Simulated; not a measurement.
**Tl4S3 (P2_1/c) as a reference phase**

Wanted: Tl4S3 (P2_1/c) at rest, in the settings of the defect cells.

Main program and level: unnamed code; plane-wave PAW DFT, r2SCAN; relaxation of a reference phase for chemical potentials; PAW set soft_1.

## 1. The structure

Symmetry: P2_1/c, No. 14, monoclinic system. Conventional cell: a = 7.943 Å, b = 13.092 Å, c = 8.036 Å, α = 90.00°, β = 103.43°, γ = 90.00°. Tl has 4 S at 2.51 to 2.60 Å nearest. Nearest to Tl lie 5 S at 3.01 to 3.26 Å. Nearest to Tl lie 4 S at 2.89 to 3.23 Å. Nearest to Tl lie 2 S at 2.94 to 3.15 Å. S has 5 Tl at 2.51 to 3.22 Å nearest. Nearest to S lie 5 Tl at 2.58 to 3.28 Å. Farther neighbours and most contacts between anions are not listed.

## 2. Reference phase

Cell and atoms are relaxed together, until forces and stress fall under their thresholds.

Input file r2scan/input.yaml:

```yaml
crystal:
  lattice:
    - [7.9434, 0.0, 0.0]
    - [0.0, 13.0918685, 0.0]
    - [-1.8657892, 0.0, 7.8163848]
  atoms:
    - { symbol: Tl, position: [0.32075302, 0.23039764, 0.45801532] }
    - { symbol: Tl, position: [0.67924698, 0.73039764, 0.04198468] }
    - { symbol: Tl, position: [0.67924698, 0.76960236, 0.54198468] }
    - { symbol: Tl, position: [0.32075302, 0.26960236, 0.95801532] }
    - { symbol: Tl, position: [0.84786469, 0.1943327, 0.58188914] }
    - { symbol: Tl, position: [0.15213531, 0.6943327, 0.91811086] }
    - { symbol: Tl, position: [0.15213531, 0.8056673, 0.41811086] }
    - { symbol: Tl, position: [0.84786469, 0.3056673, 0.08188914] }
    - { symbol: Tl, position: [0.89523608, 0.44994663, 0.71539139] }
    - { symbol: Tl, position: [0.10476392, 0.94994663, 0.78460861] }
    - { symbol: Tl, position: [0.10476392, 0.55005337, 0.28460861] }
    - { symbol: Tl, position: [0.89523608, 0.05005337, 0.21539139] }
    - { symbol: Tl, position: [0.54801584, 0.49802391, 0.27938808] }
    - { symbol: Tl, position: [0.45198416, 0.99802391, 0.22061192] }
    - { symbol: Tl, position: [0.45198416, 0.50197609, 0.72061192] }
    - { symbol: Tl, position: [0.54801584, 0.00197609, 0.77938808] }
    - { symbol: S, position: [0.07111317, 0.14865773, 0.93069192] }
    - { symbol: S, position: [0.92888683, 0.64865773, 0.56930808] }
    - { symbol: S, position: [0.92888683, 0.85134227, 0.06930808] }
    - { symbol: S, position: [0.07111317, 0.35134227, 0.43069192] }
    - { symbol: S, position: [0.52909862, 0.25621522, 0.75564056] }
    - { symbol: S, position: [0.47090138, 0.75621522, 0.74435944] }
    - { symbol: S, position: [0.47090138, 0.74378478, 0.24435944] }
    - { symbol: S, position: [0.52909862, 0.24378478, 0.25564056] }
    - { symbol: S, position: [0.23577704, 0.04138457, 0.46340853] }
    - { symbol: S, position: [0.76422296, 0.54138457, 0.03659147] }
    - { symbol: S, position: [0.76422296, 0.95861543, 0.53659147] }
    - { symbol: S, position: [0.23577704, 0.45861543, 0.96340853] }
basis:
  ecutwfc: 500
  xc_grid: 2
hamiltonian:
  xc: r2scan
  pseudopotentials: { kind: paw, paw: { folder: soft_1 } }
kpoints:
  mp_grid: { grid: [4, 2, 4] }
scf:
  occupations: { method: fermi_dirac, width: 0.01 }
  max_iter: 150
output:
  forces: true
  stress: true
relax:
  f_tol: 0.01
  max_steps: 60
  cell: {}
checkpoint:
  write: "../r2scan.run"
  compress: false
  write_wavefunctions: false
  write_every: 100000
```

Run with:

```bash
dft run input.yaml --threads 4 --pin off --max-ram 6594MiB --backend cpu --events-out ev --progress --plain --runs-dir out
```

Numbers of over 12 decimals in the logs are rounded to 6 here.

Log:

```text
[... repeated set-up lines and file paths are left out, and long positions are rounded to six places ...]
Engine: dft, x86_64-unknown-linux-gnu
Pseudopotentials: kind: paw
Pseudopotential: Tl, paw, valence charge 13, recommended cutoff 500 eV (meta_gga), soft_1/Tl.paw
Pseudopotential: S, paw, valence charge 6, recommended cutoff 500 eV (meta_gga), soft_1/S.paw
Functional definition: r2SCAN
  parameter k0 = 0.174
  parameter k1 = 0.065
  parameter a1 = 4.9479
  exchange = r2scan_x(k0 = k0, k1 = k1, a1 = a1)
  correlation = r2scan_c
Crystal: 28 atoms, lattice volume = 812.857 Å³
Basis set: ecut = 500 eV, 20587 PW (Γ), exchange–correlation on 120×192×120 points (8 copies of the dense FFT grid, shifted against one another)
Bands: 168, of which v1, the nominal top of the filled ones, is band 140 counted from 1 (139 counted from 0)
Symmetry: 4 space group operations
Space group: P21/c (ITA 14), of the structure as read, at distance tolerance 9.3e-5 Å
k-points: 20 of 32
Non-local potential: Tl, projectors of the file, l = 0: 2, l = 1: 2, l = 2: 2, l = 3: 1
Non-local potential: S, projectors of the file, l = 0: 2, l = 1: 2, l = 2: 1
PAW form: soft (Blöchl's): semilocal exchange-correlation on the pseudo side does not see the compensation charge
PAW frozen core: Tl, regenerated for the run's functional (the file was generated under x = pbe(κ = 0.804, μ = 0.219515), c = pbe(β = 0.066725))
PAW frozen core: S, regenerated for the run's functional (the file was generated under x = pbe(κ = 0.804, μ = 0.219515), c = pbe(β = 0.066725))
PAW one-centre angular grid: Tl, 590 points (default); XC on 160 Gauss nodes
PAW one-centre angular grid: S, 302 points (default); XC on 160 Gauss nodes
Initial density: superposition of atomic densities (chi_scale 0.1, normalization cell, long waves kept (reshape's long-wave potential 0.07 eV rms))
Initial wavefunctions: pseudopotential atomic-orbital guess
Functional: x = r2scan, c = r2scan; τ floored in thin density (d = 2e-4 eV/Å³)
iter 1 solved again at ethr=1.70e-3 eV; its pass at ethr=3.10e-3 eV (dr2=4.75e0 eV) is discarded
SCF iter   1: F=—  HF=-194248.083549 eV  |F-HF|=—  |Δ(HF+E_count)|=         —  Δρ=2.32e-2  dr2=4.74e0  dr2_τ=8.75e-2  ethr=1.70e-3  ⟨swp⟩=1.6  Hψ=16338  notcnv=0
preconditioner: auto → Resta (q_TF=auto, 2.284 Å⁻¹)  ε∞=4.2  [insulator: Δε(μ)=1.228 eV  Ē_g=12.131 eV  σ=0.010 eV  W_gap=1.00  n_scr=162 (ndim 8)  ℏωp=21.8 eV  f_vac=0.000  D(μ)=0.00/eV (n_scr^D=0)  ε∞_Penn≈4.2]
SCF iter   2: F=—  HF=-194247.375575 eV  |F-HF|=—  |Δ(HF+E_count)|=   7.08e-1  Δρ=1.20e-2  dr2=1.22e0  dr2_τ=2.48e-2  ethr=1.69e-3  ⟨swp⟩=3.6  Hψ=6475  notcnv=0
SCF iter   3: F=—  HF=-194247.361468 eV  |F-HF|=—  |Δ(HF+E_count)|=   1.41e-2  Δρ=2.60e-3  dr2=6.56e-2  dr2_τ=2.24e-3  ethr=4.35e-4  ⟨swp⟩=4.0  Hψ=7087  notcnv=0  defer=24
SCF iter   4: F=—  HF=-194247.378141 eV  |F-HF|=—  |Δ(HF+E_count)|=   1.67e-2  Δρ=5.62e-4  dr2=3.83e-3  dr2_τ=1.81e-4  ethr=2.34e-5  ⟨swp⟩=3.5  Hψ=6828  notcnv=0  defer=347
SCF iter   5: F=—  HF=-194247.379245 eV  |F-HF|=—  |Δ(HF+E_count)|=   1.10e-3  Δρ=2.45e-4  dr2=1.07e-3  dr2_τ=7.37e-5  ethr=1.37e-6  ⟨swp⟩=2.0  Hψ=5931  notcnv=0  defer=347
SCF iter   6: F=—  HF=-194247.379170 eV  |F-HF|=—  |Δ(HF+E_count)|=   7.45e-5  Δρ=5.64e-5  dr2=3.70e-5  dr2_τ=2.39e-6  ethr=3.84e-7  ⟨swp⟩=2.1  Hψ=5542  notcnv=0  defer=347
SCF iter   7: F=—  HF=-194247.379184 eV  |F-HF|=—  |Δ(HF+E_count)|=   1.36e-5  Δρ=1.36e-5  dr2=1.98e-6  dr2_τ=1.23e-7  ethr=1.32e-8  ⟨swp⟩=2.0  Hψ=5765  notcnv=0  defer=347
SCF iter   8: F=—  HF=-194247.379185 eV  |F-HF|=—  |Δ(HF+E_count)|=   1.22e-6  Δρ=3.05e-6  dr2=1.09e-7  dr2_τ=4.38e-9  ethr=7.07e-10  ⟨swp⟩=2.0  Hψ=5105  notcnv=0  defer=347
SCF iter   9: F=-194247.379185 eV  HF=-194247.379185 eV  |F-HF|=5.97e-9  |Δ(HF+E_count)|=   5.24e-8  Δρ=9.39e-7  dr2=1.22e-8  dr2_τ=7.53e-10  ethr=3.57e-11  ⟨swp⟩=4.2  Hψ=11849  notcnv=0
SCF 1 converged in 9 iterations: F = -194247.379185 eV  dr2 = 1.22e-8
  greatest PAW one-centre occupation: 0.966 electrons in one spin orbital (limit 2), on the Tl atom at site 7 (counted from 0), in its partial waves of l = 2
relax step   1: F+E_penalty+E_count = -194247.37918500 eV  Δ(F+E_penalty+E_count) = +0.000e0 eV  max|allowed force component| = 1.760e-2 eV/Å  Δτ_max = 0.0000 Å  P = +0.026 GPa  Ω = 812.857 Å³  (9 SCF iters, dr2 threshold 1.00e-7 eV, accepted)
[... the SCF cycles and remarks between the steps are left out from here to the last step ...]
relax step   2: F+E_penalty+E_count = -194247.38059783 eV  Δ(F+E_penalty+E_count) = -1.413e-3 eV  max|allowed force component| = 1.039e-2 eV/Å  Δτ_max = 0.0103 Å  P = -0.010 GPa  Ω = 813.997 Å³  energy of the carried Pulay correction = -5.960e-5 eV  (7 SCF iters, dr2 threshold 1.94e-8 eV, accepted)
relax step   3: F+E_penalty+E_count = -194247.38120427 eV  Δ(F+E_penalty+E_count) = -6.064e-4 eV  max|allowed force component| = 8.124e-3 eV/Å  Δτ_max = 0.0095 Å  P = -0.014 GPa  Ω = 814.407 Å³  energy of the carried Pulay correction = -8.102e-5 eV  (8 SCF iters, dr2 threshold 6.75e-9 eV, accepted)
relax step   4: F+E_penalty+E_count = -194247.38188461 eV  Δ(F+E_penalty+E_count) = -6.803e-4 eV  max|allowed force component| = 7.764e-3 eV/Å  Δτ_max = 0.0227 Å  P = -0.010 GPa  Ω = 815.009 Å³  energy of the carried Pulay correction = -1.125e-4 eV  (10 SCF iters, accepted)
relax step   5: F+E_penalty+E_count = -194247.38217593 eV  Δ(F+E_penalty+E_count) = -2.913e-4 eV  max|allowed force component| = 8.551e-3 eV/Å  Δτ_max = 0.0171 Å  P = -0.005 GPa  Ω = 815.157 Å³  energy of the carried Pulay correction = -1.202e-4 eV  (10 SCF iters, accepted)
relax step   6: F+E_penalty+E_count = -194247.38233380 eV  Δ(F+E_penalty+E_count) = -1.579e-4 eV  max|allowed force component| = 3.921e-3 eV/Å  Δτ_max = 0.0159 Å  P = +0.007 GPa  Ω = 815.528 Å³  energy of the carried Pulay correction = -1.396e-4 eV  (10 SCF iters, accepted)
Initial wavefunctions: pseudopotential atomic-orbital guess (no wavefunctions were taken with the density)
iter 1 solved again at ethr=2.76e-7 eV; its pass at ethr=3.10e-3 eV (dr2=7.72e-4 eV) is discarded
SCF iter   1: F=—  HF=-194247.382467 eV  |F-HF|=—  |Δ(HF+E_count)|=         —  Δρ=5.97e-6  dr2=5.08e-8  dr2_τ=3.20e-8  ethr=2.76e-7  ⟨swp⟩=4.5  Hψ=23726  notcnv=0
eigensolver tolerance schedule: the retry pair's looser diagonalisation over-reported the residual by 15204.18 of it (diagonalisation noise at an unbounded share of the residual, at the tolerance the schedule requests for it); [...]
SCF iter   2: F=—  HF=-194247.382476 eV  |F-HF|=—  |Δ(HF+E_count)|=   9.18e-6  Δρ=3.11e-6  dr2=1.66e-8  dr2_τ=2.19e-8  ethr=1.81e-11  ⟨swp⟩=4.6  Hψ=11148  notcnv=0
SCF iter   3: F=—  HF=-194247.382476 eV  |F-HF|=—  |Δ(HF+E_count)|=   1.20e-7  Δρ=2.24e-6  dr2=6.10e-9  dr2_τ=1.10e-8  ethr=5.92e-12  ⟨swp⟩=2.0  Hψ=6160  notcnv=0
SCF iter   4: F=-194247.382476 eV  HF=-194247.382476 eV  |F-HF|=7.28e-10  |Δ(HF+E_count)|=   1.50e-7  Δρ=2.27e-7  dr2=2.57e-10  dr2_τ=8.20e-11  ethr=1.00e-12  ⟨swp⟩=4.0  Hψ=15754  notcnv=0
SCF 7 converged in 4 iterations: F = -194247.382476 eV  dr2 = 2.57e-10
relax step   7: F+E_penalty+E_count = -194247.38247611 eV  Δ(F+E_penalty+E_count) = -1.423e-4 eV  max|allowed force component| = 3.925e-3 eV/Å  Δτ_max = 0.0000 Å  P = +0.008 GPa  Ω = 815.528 Å³  stress off target by 1.82e-2 GPa  SCF on the basis re-selected at this cell (its energy is not comparable with the rows above)  (4 SCF iters)
basis re-selected at this cell: Δ(F+E_penalty+E_count) = -1.423e-4 eV, ΔP = +0.000 GPa vs the last step (what re-selecting the basis moved, of the pressure what is left beyond the Pulay correction that the steps carried, after the strain that the cell walked [...]
SCF converged after 4 iterations
Free energy (F): -194247.382476 eV
Harris-Foulkes:  -194247.382476 eV  (|F-HF|=7.28e-10)
Internal energy: -194247.382476 eV  (E = F + TS)
E sigma→0 (E₀):  -194247.382476 eV
Fermi energy:    6.787447 eV
--- Per-component energies (eV) ---
  E_band       = -602.072573
  E_kinetic    = 5509.866097
  E_local      = -17308.031906  (includes V_loc(G=0)·N_el)
  E_nonlocal   = 5482.231963
  E_hartree    = 6404.380502
  E_xc         = -3779.036923
  E_vxc        = -3202.501094  (∫ρ·V_xc dr)
  E_paw        = -170813.988273  (= ΣΔE_a)
  E_vpaw       = -4096.561151  (= ΣTr[D̂ρ^β])
  E_aug_tail   = -0.000263  (compensation charges beyond the density's cutoff)
  E_vtau       = 204.163634  (kinetic-family band-sum trace: ∫τ·v_τ [+ j·A + Jᵃ·Aᵃ] dr)
  E_ewald      = -19758.119328
  E_core_change = 15.315656  (= ΣΔE_core)
  E_smearing   = -0.000000  (= −TS)
  E_closure    = 0.000000  (closes the sum)
  Σ components = -194247.382476   (vs F -194247.382476, Δ=0.00e0)
--- Forces (eV/Å), atoms counted from 1 ---
  atom   1  Tl     0.00078597     0.00234087    -0.00289609
  atom   2  Tl    -0.00078597     0.00234087     0.00289609
  atom   3  Tl    -0.00078597    -0.00234087     0.00289609
  atom   4  Tl     0.00078597    -0.00234087    -0.00289609
  atom   5  Tl     0.00392547    -0.00065812    -0.00073617
  atom   6  Tl    -0.00392547    -0.00065812     0.00073617
  atom   7  Tl    -0.00392547     0.00065812     0.00073617
  atom   8  Tl     0.00392547     0.00065812    -0.00073617
  atom   9  Tl    -0.00002040     0.00284926     0.00112029
  atom  10  Tl     0.00002040     0.00284926    -0.00112029
  atom  11  Tl     0.00002040    -0.00284926    -0.00112029
  atom  12  Tl    -0.00002040    -0.00284926     0.00112029
  atom  13  Tl     0.00085975    -0.00046312     0.00364410
  atom  14  Tl    -0.00085975    -0.00046312    -0.00364410
  atom  15  Tl    -0.00085975     0.00046312    -0.00364410
  atom  16  Tl     0.00085975     0.00046312     0.00364410
  atom  17  S     -0.00241273    -0.00206822    -0.00118303
  atom  18  S      0.00241273    -0.00206822     0.00118303
  atom  19  S      0.00241273     0.00206822     0.00118303
  atom  20  S     -0.00241273     0.00206822    -0.00118303
  atom  21  S     -0.00150475     0.00277957     0.00223379
  atom  22  S      0.00150475     0.00277957    -0.00223379
  atom  23  S      0.00150475    -0.00277957    -0.00223379
  atom  24  S     -0.00150475    -0.00277957     0.00223379
  atom  25  S      0.00112827    -0.00102204    -0.00122372
  atom  26  S     -0.00112827    -0.00102204     0.00122372
  atom  27  S     -0.00112827     0.00102204     0.00122372
  atom  28  S      0.00112827     0.00102204    -0.00122372
  max |Σ_I F_I| component: 2.17e-18 eV/Å
--- Stress (GPa, compression-positive) ---
        0.016796      -0.000000       0.004081
       -0.000000      -0.000557      -0.000000
        0.004081      -0.000000       0.006453
  P = ⅓ Tr σ = 0.0076 GPa (0.076 kbar)
--- Relaxed structure (6 steps of the walk, 6 accepted, 1 SCFs on fresh bases) ---
  F+E_penalty+E_count = -194247.38247611 eV   max|allowed force component| = 3.925e-3 eV/Å   (the final SCF, on the basis selected at the relaxed cell)
  cell:  # Å, volume = 815.5283 Å³
    - [7.978861, -6.983679021772047e-19, -0.00314517]
    - [-1.1510109952822252e-18, 13.082232, -1.2683242645409898e-18]
    - [-1.877213, -5.932053639822719e-19, 7.813713]
  atoms:
    - { symbol: Tl, position: [0.317207, 0.229176, 0.460036] }
    - { symbol: Tl, position: [0.682793, 0.729176, 0.039964] }
    - { symbol: Tl, position: [0.682793, 0.770824, 0.539964] }
    - { symbol: Tl, position: [0.317207, 0.270824, 0.960036] }
    - { symbol: Tl, position: [0.840755, 0.196860, 0.584084] }
    - { symbol: Tl, position: [0.159245, 0.696860, 0.915916] }
    - { symbol: Tl, position: [0.159245, 0.803140, 0.415916] }
    - { symbol: Tl, position: [0.840755, 0.303140, 0.084084] }
    - { symbol: Tl, position: [0.897354, 0.451688, 0.717742] }
    - { symbol: Tl, position: [0.102646, 0.951688, 0.782258] }
    - { symbol: Tl, position: [0.102646, 0.548312, 0.282258] }
    - { symbol: Tl, position: [0.897354, 0.048312, 0.217742] }
    - { symbol: Tl, position: [0.545781, 0.499227, 0.279371] }
    - { symbol: Tl, position: [0.454219, 0.999227, 0.220629] }
    - { symbol: Tl, position: [0.454219, 0.500773, 0.720629] }
    - { symbol: Tl, position: [0.545781, 0.000773, 0.779371] }
    - { symbol: S, position: [0.068529, 0.149686, 0.930374] }
    - { symbol: S, position: [0.931471, 0.649686, 0.569626] }
    - { symbol: S, position: [0.931471, 0.850314, 0.069626] }
    - { symbol: S, position: [0.068529, 0.350314, 0.430374] }
    - { symbol: S, position: [0.525254, 0.255073, 0.757783] }
    - { symbol: S, position: [0.474746, 0.755073, 0.742217] }
    - { symbol: S, position: [0.474746, 0.744927, 0.242217] }
    - { symbol: S, position: [0.525254, 0.244927, 0.257783] }
    - { symbol: S, position: [0.237339, 0.039072, 0.462391] }
    - { symbol: S, position: [0.762661, 0.539072, 0.037609] }
    - { symbol: S, position: [0.762661, 0.960928, 0.537609] }
    - { symbol: S, position: [0.237339, 0.460928, 0.962391] }
```

Wall time 7.8 min (4 threads of Intel Xeon Platinum 8488C (Sapphire Rapids), shared host); peak memory 4.9 GiB; 30 min of CPU time.

Relaxation path:

```csv
step,energy less that of the first step (eV),largest force component (eV/Å),pressure (GPa),volume (Å³)
1,0.0000,0.0176,0.03,812.86
2,-0.0014,0.0104,-0.01,814.00
3,-0.0020,0.0081,-0.01,814.41
4,-0.0027,0.0078,-0.01,815.01
5,-0.0030,0.0086,0.00,815.16
6,-0.0031,0.0039,0.01,815.53
7*,-0.0033,0.0039,0.01,815.53
```

Relaxation steps marked * repeat the geometry before them on a plane-wave basis chosen anew for their cell, so energy and pressure can jump there.

The run keeps the 4 symmetry operations that it works with, so distortions that break them were not tested.

```csv
cell as run,before,after,change
a (Å),7.943,7.979,+0.4 %
b (Å),13.092,13.082,-0.1 %
c (Å),8.036,8.036,+0.0 %
β (°),103.43,103.53,+0.1 %
volume (Å³/atom),29.03,29.13,+0.3 %
```

The atoms that moved most (Å, as changes of fractional coordinates times the final cell):

```csv
atom,dx,dy,dz,length
Tl5,-0.061,0.033,0.017,0.071
Tl8,-0.061,-0.033,0.017,0.071
Tl7,0.061,-0.033,-0.017,0.071
Tl6,0.061,0.033,-0.017,0.071
S23,0.035,0.015,-0.017,0.041
S22,0.035,-0.015,-0.017,0.041
S24,-0.035,0.015,0.017,0.041
S21,-0.035,-0.015,0.017,0.041
```

The relaxed structure:

```
Tl S
1.0
     7.97886    0.00000   -0.00315
     0.00000   13.08223    0.00000
    -1.87721    0.00000    7.81371
Tl S
16 12
Direct
  0.31721 0.22918 0.46004
  0.68279 0.72918 0.03996
  0.68279 0.77082 0.53996
  0.31721 0.27082 0.96004
  0.84075 0.19686 0.58408
  0.15925 0.69686 0.91592
  0.15925 0.80314 0.41592
  0.84075 0.30314 0.08408
  0.89735 0.45169 0.71774
  0.10265 0.95169 0.78226
  0.10265 0.54831 0.28226
  0.89735 0.04831 0.21774
  0.54578 0.49923 0.27937
  0.45422 0.99923 0.22063
  0.45422 0.50077 0.72063
  0.54578 0.00077 0.77937
  0.06853 0.14969 0.93037
  0.93147 0.64969 0.56963
  0.93147 0.85031 0.06963
  0.06853 0.35031 0.43037
  0.52525 0.25507 0.75778
  0.47475 0.75507 0.74222
  0.47475 0.74493 0.24222
  0.52525 0.24493 0.25778
  0.23734 0.03907 0.46239
  0.76266 0.53907 0.03761
  0.76266 0.96093 0.53761
  0.23734 0.46093 0.96239
```

This step gave:

| Quantity | Value |
| --- | --- |
| energy per atom on the program's zero | -6937.4065 eV |

The cell grew by 0.3 % in volume. From the first step to the last the energy fell by 0.003 eV, across changes of basis, and the largest move was 0.07 Å (Tl5 and 3 other atoms alike).

## 3. Results

```
formation energy from Tl (hcp) and S (Pnnm) : -0.384 eV/atom
volume per atom, start and end              : 29.03 and 29.13 Å³
cell vectors at the end, lengths            : 7.979, 13.082, 8.036 Å
```

In words: The cell grew by 0.3 % in volume. From the first step to the last the energy fell by 0.003 eV, across changes of basis, and the largest move was 0.07 Å (Tl5 and 3 other atoms alike). The energy per atom is on the program's own zero and has a meaning only in differences between runs alike.

[Logs are printed without paths, hosts, clocks, repeated set-up lines and the standing remarks that a program may print on its own settings, such as how far it seeks lower states.]

[Elemental Th, Pa, Ac and Ra were run at their measured lattice, without relaxation.]

[Hosts, paths, dates, database ids (printed as entryN), source tags and the programs' standing remarks are cut or masked in the printed files.]
